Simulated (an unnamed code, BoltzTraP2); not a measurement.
**BeTe: band edges, effective masses and transport**

Wanted: the gap, valleys, effective masses and constant-relaxation-time transport of BeTe.

Program: the unnamed code. Level of theory: DFT LDA, scalar-relativistic, plane waves, PAW. Results are calculated unless marked as measured.

## Step 1: The structure

It takes space group P6_3mc (No. 186, hexagonal). Conventional cell: a = 3.997 Å, b = 3.997 Å, c = 6.587 Å, α = 90.00°, β = 90.00°, γ = 120.00°. Be has 4 Te at 2.45 to 2.46 Å nearest. Nearest to Te lie 4 Be at 2.45 to 2.46 Å. Farther neighbours and most contacts between anions are not listed.

## Step 2: A first look on a coarse mesh

A cheap first run: it tells metal from semiconductor and sets the mesh and the occupations of what follows.

input.yaml reads:

```yaml
crystal:
  lattice:
    - [3.996638, 0.0, 0.0]
    - [-1.998319, 3.46119, 0.0]
    - [0.0, 0.0, 6.586771]
  atoms:
    - { symbol: Be, position: [0.666667, 0.333333, 0.500433] }
    - { symbol: Be, position: [0.333333, 0.666667, 0.000433] }
    - { symbol: Te, position: [0.666667, 0.333333, 0.874568] }
    - { symbol: Te, position: [0.333333, 0.666667, 0.374568] }
kpoints:
  mp_grid: { grid: [6, 6, 4] }
hamiltonian:
  xc: lda
scf:
  occupations: { method: gaussian, width: 0.1 }
output:
  forces: true
  stress: true
  eigenvalues: true
```

Command:

```bash
dft run input.yaml --threads 2 --pin off --max-ram 5120MiB --backend cpu --events-out ev --progress --plain --runs-dir out
```

Numbers of over 12 decimals in the logs are rounded to 6 here.

What it wrote:

```text
Warning: the atoms were moved onto the symmetric positions of the space group found under crystal.symmetry.tolerance 1.0e-5 (fractional; no operation is sought that the atoms, as they stand in a round, miss by more than twice it, and no atom is moved by as much as it), and the run uses the moved positions. Before a round's move an operation carried an atom to 4.00e-6 Å from where it should land, the largest such dist [...]
Engine: dft, aarch64-unknown-linux-gnu
Pseudopotentials: kind: paw
Pseudopotential: Be, paw, valence charge 2, recommended cutoff 420 eV (normal), Be.paw
Pseudopotential: Te, paw, valence charge 16, recommended cutoff 420 eV (normal), Te.paw
Functional definition: SPW92
  exchange = slater_x
  correlation = pw_c
Crystal: 4 atoms, lattice volume = 91.116 Å³
Basis set: ecut = 420 eV, 1763 PW (Γ)
Bands: 22, of which v1, the nominal top of the filled ones, is band 18 counted from 1 (17 counted from 0)
Symmetry: 12 space group operations
Space group: P63mc (ITA 186), of the structure as read, at distance tolerance 4.5e-5 Å
k-points: 21 of 144 (time reversal used)
Non-local potential: Be, projectors of the file, l = 0: 2, l = 1: 2, l = 2: 1
Non-local potential: Te, projectors of the file, l = 0: 2, l = 1: 2, l = 2: 2, l = 3: 2
PAW form: soft (Blöchl's): semilocal exchange-correlation on the pseudo side does not see the compensation charge
PAW frozen core: Be, regenerated for the run's functional, and the local potential with it (the file was generated under x = pbe(κ = 0.804, μ = 0.219515), c = pbe(β = 0.066725))
PAW frozen core: Te, regenerated for the run's functional, and the local potential with it (the file was generated under x = pbe(κ = 0.804, μ = 0.219515), c = pbe(β = 0.066725))
PAW one-centre angular grid: Be, 110 points (default); XC on 64 Gauss nodes
PAW one-centre angular grid: Te, 590 points (default); XC on 64 Gauss nodes
Initial density: superposition of atomic densities (neutral atoms: chi_scale 0, normalization atom), corrected by the library's trained network
Initial wavefunctions: pseudopotential atomic-orbital guess
Functional: x = slater, c = lda
SCF iter   1: F=—  HF=-13832.223455 eV  |F-HF|=—  |Δ(HF+E_count)|=         —  Δρ=4.91e-3  dr2=1.76e-2  ethr=1.77e-3  ⟨swp⟩=7.1  Hψ=2346  notcnv=0
preconditioner: auto → Resta (q_TF=auto, 2.337 Å⁻¹)  ε∞=4.1  [insulator: Δε(μ)=2.232 eV  Ē_g=8.830 eV  σ=0.100 eV  W_gap=1.00  n_scr=22 (ndim 8)  ℏωp=15.6 eV  f_vac=0.018  D(μ)=0.00/eV (n_scr^D=0)  ε∞_Penn≈4.1]
SCF iter   2: F=—  HF=-13832.218162 eV  |F-HF|=—  |Δ(HF+E_count)|=   5.29e-3  Δρ=2.22e-3  dr2=2.49e-3  ethr=4.88e-5  ⟨swp⟩=2.1  Hψ=724  notcnv=0
SCF iter   3: F=—  HF=-13832.217307 eV  |F-HF|=—  |Δ(HF+E_count)|=   8.54e-4  Δρ=3.96e-4  dr2=1.60e-4  ethr=6.92e-6  ⟨swp⟩=2.9  Hψ=880  notcnv=0
SCF iter   4: F=—  HF=-13832.217270 eV  |F-HF|=—  |Δ(HF+E_count)|=   3.71e-5  Δρ=1.51e-4  dr2=2.11e-5  ethr=4.43e-7  ⟨swp⟩=2.2  Hψ=648  notcnv=0
SCF iter   5: F=—  HF=-13832.217272 eV  |F-HF|=—  |Δ(HF+E_count)|=   1.64e-6  Δρ=2.90e-5  dr2=1.37e-6  ethr=5.87e-8  ⟨swp⟩=2.5  Hψ=764  notcnv=0
SCF iter   6: F=-13832.217272 eV  HF=-13832.217272 eV  |F-HF|=2.78e-9  |Δ(HF+E_count)|=   1.41e-7  Δρ=5.61e-6  dr2=4.17e-8  ethr=2.78e-10  ⟨swp⟩=4.3  Hψ=2159  notcnv=0
SCF 1 converged in 6 iterations: F = -13832.217272 eV  dr2 = 4.17e-8
  greatest PAW one-centre occupation: 0.999 electrons in one spin orbital (limit 2), on the Te atom at site 3 (counted from 0), in its partial waves of l = 2
SCF converged after 6 iterations
Free energy (F): -13832.217272 eV
Harris-Foulkes:  -13832.217272 eV  (|F-HF|=2.78e-9)
Internal energy: -13832.217272 eV  (E = F + TS)
E sigma→0 (E₀):  -13832.217272 eV
Fermi energy:    8.070817 eV
--- Per-component energies (eV) ---
  E_band       = -551.058042
  E_kinetic    = 401.299676
  E_local      = -2791.105838  (includes V_loc(G=0)·N_el)
  E_nonlocal   = -599.085583
  E_hartree    = 1729.243109
  E_xc         = -285.289512
  E_vxc        = -249.512052  (∫ρ·V_xc dr)
  E_paw        = -9131.958828  (= ΣΔE_a)
  E_vpaw       = -771.150601  (= ΣTr[D̂ρ^β])
  E_aug_tail   = -0.000394  (compensation charges beyond the density's cutoff)
  E_ewald      = -3156.737799
  E_core_change = 1.417897  (= ΣΔE_core)
  E_smearing   = -0.000000  (= −TS)
  E_closure    = 0.000000  (closes the sum)
  Σ components = -13832.217272   (vs F -13832.217272, Δ=0.00e0)
--- Forces (eV/Å), atoms counted from 1 ---
  atom   1  Be     0.00000000     0.00000000     0.00432722
  atom   2  Be     0.00000000    -0.00000000     0.00432722
  atom   3  Te     0.00000000    -0.00000000    -0.00433213
  atom   4  Te     0.00000000     0.00000000    -0.00433213
  max |Σ_I F_I| component: 9.82e-6 eV/Å
--- Stress (GPa, compression-positive) ---
       -3.471986       0.000000       0.000000
        0.000000      -3.471986       0.000000
        0.000000       0.000000      -3.415036
  P = ⅓ Tr σ = -3.4530 GPa (-34.530 kbar)
--- Band table (eV; the first three rows and the last of 21) ---
  k-point 0: bands = [... 14 lower, 5.7755, 6.8112, 6.9723, 6.9723, 9.6620, 10.3591, 10.3713, 10.3713]
  k-point 1: bands = [... 14 lower, 5.9142, 5.9142, 6.7448, 6.7448, 9.7823, 10.5674, 10.6118, 10.6118]
  k-point 2: bands = [... 14 lower, 6.2884, 6.2884, 6.2884, 6.2884, 10.1221, 10.1221, 11.1938, 11.1938]
  k-point 20: bands = [... 14 lower, 3.1659, 3.1659, 5.3167, 5.3167, 10.2241, 10.2241, 11.7765, 11.7765]
```

Elapsed: 2.2 s, on 2 threads of Arm Neoverse V2, shared host; peak memory 0.3 GiB; 3.8 s of CPU time.

Numbers from this step:

* free energy: -13832.2173 eV
* pressure: -3.453 GPa
* energy per atom: -3458.0543 eV
* volume per atom: 22.78 Å³
* VBM k: 0, 0, 0
* CBM k: 0, -0.5, 0
* gap on the ground-state mesh: 2.199 eV
* direct gap on the ground-state mesh: 2.690 eV

The cell starts stretched (-3.5 GPa), and the mesh shows a gap of 2.20 eV.

## Step 3: Relaxation

Band edges move by tens of meV for each per cent of volume, so cell and ions are relaxed before anything is read from the bands.

input.yaml, the sections that differ from step 2:

```yaml
kpoints:
  mp_grid: { grid: [9, 9, 4] }
scf:
  occupations: { method: gaussian, width: 0.02 }
output:
  forces: true
  stress: true
  eigenvalues: true
  write_density: true
  write_potential: true
  elf: true
  volumetric_format: npy
relax:
  adjacent_minimum: "off"
  f_tol: 0.005
  max_steps: 80
  cell: { stress_tol: 0.05 }
# crystal, hamiltonian: as in step 2
```

What it wrote:

```text
[...]
Crystal: 4 atoms, lattice volume = 91.116 Å³
Basis set: ecut = 420 eV, 1763 PW (Γ)
Bands: 22, of which v1, the nominal top of the filled ones, is band 18 counted from 1 (17 counted from 0)
Symmetry: 12 space group operations
[...]
k-points: 36 of 324 (time reversal used)
[...]
SCF iter   1: F=—  HF=-13832.230234 eV  |F-HF|=—  |Δ(HF+E_count)|=         —  Δρ=4.87e-3  dr2=1.69e-2  ethr=1.77e-3  ⟨swp⟩=8.0  Hψ=4252  notcnv=0
[...]
SCF iter   6: F=-13832.224051 eV  HF=-13832.224051 eV  |F-HF|=5.08e-9  |Δ(HF+E_count)|=   1.86e-7  Δρ=5.87e-6  dr2=4.35e-8  ethr=2.78e-10  ⟨swp⟩=8.2  Hψ=5769  notcnv=0
SCF 1 converged in 6 iterations: F = -13832.224051 eV  dr2 = 4.35e-8
[...]
relax step   1: F+E_penalty+E_count = -13832.22405124 eV  Δ(F+E_penalty+E_count) = +0.000e0 eV  max|allowed force component| = 6.695e-3 eV/Å  Δτ_max = 0.0000 Å  P = -3.477 GPa  Ω = 91.116 Å³  (6 SCF iters, dr2 threshold 1.00e-7 eV, accepted)
Crystal: 4 atoms, lattice volume = 82.833 Å³
Basis set: ecut = 420 eV, 1653 PW (Γ)
[...]
iter 1 solved again at ethr=2.04e-4 eV; its pass at ethr=3.10e-3 eV (dr2=7.33e-2 eV) is discarded
[...]
SCF iter   6: F=-13832.268755 eV  HF=-13832.268755 eV  |F-HF|=2.31e-8  |Δ(HF+E_count)|=   1.30e-6  Δρ=7.06e-6  dr2=5.11e-8  ethr=1.11e-9  ⟨swp⟩=11.2  Hψ=5959  notcnv=0
SCF 2 converged in 6 iterations: F = -13832.268755 eV  dr2 = 5.11e-8
[...]
relax step   2: F+E_penalty+E_count = -13832.26875461 eV  Δ(F+E_penalty+E_count) = -4.470e-2 eV  max|allowed force component| = 1.694e-2 eV/Å  Δτ_max = 0.0047 Å  P = +2.270 GPa  Ω = 82.833 Å³  energy of the carried Pulay correction = +1.576e-3 eV  (6 SCF iters, dr2 threshold 4.00e-7 eV, accepted)
Crystal: 4 atoms, lattice volume = 85.918 Å³
Basis set: ecut = 420 eV, 1713 PW (Γ)
[...]
SCF iter   5: F=-13832.287429 eV  HF=-13832.287429 eV  |F-HF|=2.67e-7  |Δ(HF+E_count)|=   2.33e-7  Δρ=2.08e-5  dr2=3.55e-7  ethr=1.11e-9  ⟨swp⟩=8.9  Hψ=6378  notcnv=0
SCF 3 converged in 5 iterations: F = -13832.287429 eV  dr2 = 3.55e-7
relax step   3: F+E_penalty+E_count = -13832.28742905 eV  Δ(F+E_penalty+E_count) = -1.867e-2 eV  max|allowed force component| = 1.064e-3 eV/Å  Δτ_max = 0.0022 Å  P = -0.200 GPa  Ω = 85.918 Å³  energy of the carried Pulay correction = +9.683e-4 eV  (5 SCF iters, dr2 threshold 4.00e-7 eV, accepted)
[...]
relax step   4: F+E_penalty+E_count = -13832.28765004 eV  Δ(F+E_penalty+E_count) = -2.210e-4 eV  max|allowed force component| = 1.780e-3 eV/Å  Δτ_max = 0.0001 Å  P = -0.002 GPa  Ω = 85.650 Å³  energy of the carried Pulay correction = +1.020e-3 eV  (4 SCF iters, dr2 threshold 1.04e-7 eV, accepted)
[...]
SCF iter   1: F=—  HF=-13832.286705 eV  |F-HF|=—  |Δ(HF+E_count)|=         —  Δρ=5.81e-5  dr2=5.13e-7  ethr=1.24e-6  ⟨swp⟩=3.1  Hψ=6156  notcnv=0
eigensolver tolerance schedule: the retry pair's looser diagonalisation over-reported the residual by 869.84 of it (diagonalisation noise at 0.53 of the residual, at the tolerance the schedule requests for it); recorded, not acted on — ethr = c·dr2/N_el stays at c = 1.0e-1
[...]
SCF iter   2: F=—  HF=-13832.286705 eV  |F-HF|=—  |Δ(HF+E_count)|=   5.98e-9  Δρ=2.86e-5  dr2=1.21e-7  ethr=1.42e-9  ⟨swp⟩=2.4  Hψ=1471  notcnv=0
[...]
SCF iter   5: F=-13832.286705 eV  HF=-13832.286705 eV  |F-HF|=7.28e-12  |Δ(HF+E_count)|=  1.29e-10  Δρ=1.71e-7  dr2=2.94e-11  ethr=1.00e-12  ⟨swp⟩=5.0  Hψ=4117  notcnv=0
SCF 5 converged in 5 iterations: F = -13832.286705 eV  dr2 = 2.94e-11
relax step   5: F+E_penalty+E_count = -13832.28670473 eV  Δ(F+E_penalty+E_count) = +9.453e-4 eV  max|allowed force component| = 1.779e-3 eV/Å  Δτ_max = 0.0000 Å  P = -0.008 GPa  Ω = 85.650 Å³  stress off target by 7.75e-3 GPa  SCF on the basis re-selected at this cell (its energy is not comparable with the rows above)  (5 SCF iters)
basis re-selected at this cell: Δ(F+E_penalty+E_count) = +9.453e-4 eV, ΔP = -0.005 GPa vs the last step (what re-selecting the basis moved, of the pressure what is left beyond the Pulay correction that the steps carried, after the strain that the cell walked since its last selection, with what the two solves' SCF thresholds leave and, on support functions, any second-order correction that the steps lacked; it is no m [...]
SCF converged after 5 iterations
Free energy (F): -13832.286705 eV
[...]
Internal energy: -13832.286705 eV  (E = F + TS)
E sigma→0 (E₀):  -13832.286705 eV
Fermi energy:    8.863333 eV
[...]
--- Forces (eV/Å), atoms counted from 1 ---
  atom   1  Be    -0.00000000     0.00000000     0.00177927
  atom   2  Be     0.00000000    -0.00000000     0.00177927
  atom   3  Te    -0.00000000    -0.00000000    -0.00177922
  atom   4  Te     0.00000000     0.00000000    -0.00177922
  max |Σ_I F_I| component: 1.09e-7 eV/Å
--- Stress (GPa, compression-positive) ---
       -0.007748       0.000000      -0.000000
        0.000000      -0.007748       0.000000
       -0.000000       0.000000      -0.007412
  P = ⅓ Tr σ = -0.0076 GPa (-0.076 kbar)
--- Band table (eV; the first three rows and the last of 36) ---
  k-point 0: bands = [... 14 lower, 6.5192, 7.6142, 7.8305, 7.8305, 10.6758, 11.1507, 11.1507, 11.3124]
  k-point 1: bands = [... 14 lower, 6.6689, 6.6689, 7.5764, 7.5764, 10.7899, 11.4104, 11.4104, 11.5015]
  k-point 2: bands = [... 14 lower, 7.0751, 7.0751, 7.0751, 7.0751, 11.1095, 11.1095, 12.0305, 12.0305]
  k-point 35: bands = [... 14 lower, 3.6609, 3.6609, 5.9939, 5.9939, 11.0962, 11.0962, 12.5404, 12.5404]
--- Relaxed structure (4 steps of the walk, 4 accepted, 1 SCFs on fresh bases) ---
  F+E_penalty+E_count = -13832.28670473 eV   max|allowed force component| = 1.779e-3 eV/Å   (the final SCF, on the basis selected at the relaxed cell)
  cell:  # Å, volume = 85.6503 Å³
    - [3.911752, 0.0, 0]
    - [-1.955876, 3.387677, 0]
    - [0, 0.0, 6.463319]
  atoms:
    - { symbol: Be, position: [0.666667, 0.333333, 0.500793] }
    - { symbol: Be, position: [0.333333, 0.666667, 0.000793022] }
    - { symbol: Te, position: [0.666667, 0.333333, 0.874208] }
    - { symbol: Te, position: [0.333333, 0.666667, 0.374208] }
```

It took 18 s on 2 threads; peak memory 0.35 GiB; 36 s of CPU time.

The steps of the relaxation:

| step | energy less that of the first step (eV) | largest force component (eV/Å) | pressure (GPa) | volume (Å³) |
| --- | --- | --- | --- | --- |
| 1 | 0.0000 | 0.0067 | -3.48 | 91.12 |
| 2 | -0.0447 | 0.0169 | 2.27 | 82.83 |
| 3 | -0.0634 | 0.0011 | -0.20 | 85.92 |
| 4 | -0.0636 | 0.0018 | 0.00 | 85.65 |
| 5* | -0.0627 | 0.0018 | -0.01 | 85.65 |

Relaxation steps marked * repeat the geometry before them on a plane-wave basis chosen anew for their cell, so energy and pressure can jump there.

The run keeps the 12 symmetry operations that it works with, so distortions that break them were not tested.

| conventional cell, symmetrised | before | after | change |
| --- | --- | --- | --- |
| a (Å) | 3.997 | 3.912 | -2.1 % |
| b (Å) | 3.997 | 3.912 | -2.1 % |
| c (Å) | 6.587 | 6.463 | -1.9 % |
| volume (Å³/atom) | 22.78 | 21.41 | -6.0 % |

Final coordinates:

```cif
data_structure
_symmetry_space_group_name_H-M 'P 1'
_symmetry_Int_Tables_number 1
_cell_length_a 3.9118
_cell_length_b 3.9118
_cell_length_c 6.4633
_cell_angle_alpha 90.000
_cell_angle_beta 90.000
_cell_angle_gamma 120.000
_cell_volume 85.65
loop_
_atom_site_label
_atom_site_type_symbol
_atom_site_fract_x
_atom_site_fract_y
_atom_site_fract_z
_atom_site_occupancy
Be1 Be 0.66667 0.33333 0.50079 1
Be2 Be 0.33333 0.66667 0.00079 1
Te3 Te 0.66667 0.33333 0.87421 1
Te4 Te 0.33333 0.66667 0.37421 1
```

Numbers from this step:

```yaml
free_energy: -13832.2867 eV
pressure: -0.007636 GPa
energy_per_atom: -3458.0717 eV
volume_per_atom: 21.41 Å³
cbm_k: 0.3333, 0.3333, 0
gap_on_the_ground_state_mesh: 2.066 eV
direct_gap_on_the_ground_state_mesh: 2.845 eV
```

Valence density in the ac plane at fractional y = 0.333, with atoms of Be and Te within 0.2 Å of it. It is the smooth field of the valence electrons, not physical close to the nuclei.

Ten steps, logarithmic in the rise over the least value, from '0' (0 e/Å³) to '9' (16 e/Å³), each cell a mean:
```
11111234677532
21111236898743
11011237999853
11001236899742
10001124677532
00000123444321
00000012333211
00000011222210
00000011122110
00000011111111
11111111101111
11111111100111
22222211111111
22222211111111
22222111111111
12221110000011
11111100000000
01110000000000
00000000000000
00000000000000
00000001111100
00000112222211
11001123343322
```
Columns run along a (3.9 Å), rows up along c (6.5 Å). Atoms in or near the plane, at fractional coordinates: Be at (0.67, 0.50), Te at (0.67, 0.87).

Electrostatic potential energy in the ac plane at fractional y = 0.333, with atoms of Be and Te within 0.2 Å of it. With pseudopotentials it is smooth inside the atoms' cores, unlike the true potential.

Ten even steps from '_' (-22 eV) to '@' (27 eV), each cell a mean:
```
**********++--::==**++--::==
++********==::==@@@@@@**::--
++********==::**@@@@@@%%::--
++********==::==@@@@@@**::--
**********++--::++##**--::==
************++--::::::::==++
**************++==--====++**
**************++++++++++****
**************++==--==++++**
************++--..____--++**
************++::______..==++
**++++++**++++::________==++
++++++++++++++--..____::++++
++++====++++++++--::--==++++
++======++++****++++++++****
++++++++++******************
**++++++********************
****************************
****************************
****************************
****************************
**************++======++++**
************++--::::::::==++
```
Columns run along a (3.9 Å; values clipped at the 3rd and 97th percentile), rows up along c (6.5 Å). Atoms in or near the plane, at fractional coordinates: Be at (0.67, 0.50), Te at (0.67, 0.87).

ELF in the ac plane at fractional y = 0.333, with atoms of Be and Te within 0.2 Å of it. It is the smooth field of the valence electrons, not physical close to the nuclei.

Ten even steps from '0' (0.00) to '9' (0.87), each cell a mean:
```
85347875322467
85347763100257
75346752000146
64236653000256
53124664322456
41013666655666
21001478888875
10001358999864
11111246788643
33333333222233
66566652000145
77677873000267
87677885100378
76667886312578
76666765322467
66666653212346
56665431100124
45654310000012
23443110000001
12222111121111
22222234455443
43224566666666
64236776555677
```
Columns run along a (3.9 Å), rows up along c (6.5 Å). Atoms in or near the plane, at fractional coordinates: Be at (0.67, 0.50), Te at (0.67, 0.87).

## Step 4: Tight relaxation

The runs that follow take small differences, which need a base closer to rest than an ordinary relaxation gives.

input.yaml reads:

```yaml
crystal:
  lattice:
    - [3.9117519988, 0.0, 0.0]
    - [-1.9558759994, 3.3876766042, 0.0]
    - [0.0, 0.0, 6.4633189468]
  atoms:
    - { symbol: Be, position: [0.6666666667, 0.3333333333, 0.5007930219] }
    - { symbol: Be, position: [0.3333333333, 0.6666666667, 0.0007930219] }
    - { symbol: Te, position: [0.6666666667, 0.3333333333, 0.8742079781] }
    - { symbol: Te, position: [0.3333333333, 0.6666666667, 0.3742079781] }
kpoints:
  mp_grid: { grid: [9, 9, 4] }
hamiltonian:
  xc: lda
scf:
  occupations: { method: fixed }
output:
  forces: true
  stress: true
  eigenvalues: true
relax:
  adjacent_minimum: "off"
  f_tol: 0.001
  max_steps: 60
  cell: { stress_tol: 0.01 }
```

What it wrote:

```text
[...]
Crystal: 4 atoms, lattice volume = 85.650 Å³
Basis set: ecut = 420 eV, 1689 PW (Γ)
Bands: 22, of which v1, the nominal top of the filled ones, is band 18 counted from 1 (17 counted from 0)
Symmetry: 12 space group operations
[...]
k-points: 36 of 324 (time reversal used)
[...]
--- Relaxed structure (3 steps of the walk, 3 accepted, 1 SCFs on fresh bases) ---
[...]
cell:  # Å, volume = 85.6389 Å³
    - [3.911490, 0.0, 0]
    - [-1.955745, 3.387450, 0]
    - [0, 0, 6.463322]
  atoms:
    - { symbol: Be, position: [0.666667, 0.333333, 0.500817] }
    - { symbol: Be, position: [0.333333, 0.666667, 0.000816719] }
    - { symbol: Te, position: [0.666667, 0.333333, 0.874184] }
    - { symbol: Te, position: [0.333333, 0.666667, 0.374184] }
[key lines of the parts left out:]
SCF converged after 6 iterations
Free energy (F): -13832.286706 eV
Fermi energy:    7.832963 eV
P = ⅓ Tr σ = 0.0005 GPa (0.005 kbar)
```

Run time: 13 s. Hardware: 2 threads; peak memory 0.34 GiB; 25 s of CPU time.

Little changed from the start: no atom moved by 0.005 Å and no cell edge by 0.1 %.

Numbers from this step:

```yaml
pressure: 5.12e-4 GPa
gap_on_the_ground_state_mesh: 2.064 eV
direct_gap_on_the_ground_state_mesh: 2.846 eV
```

(Part 1 of 3 ends here.)

[Launcher and loader lines and one remark on files are left out of these logs.]

[Logs are printed without paths, hosts, clocks, repeated set-up lines and the standing remarks that a program may print on its own settings, such as how far it seeks lower states.]

[Hosts, paths, dates, database ids (printed as entryN), source tags and the programs' standing remarks are cut or masked in the printed files.]
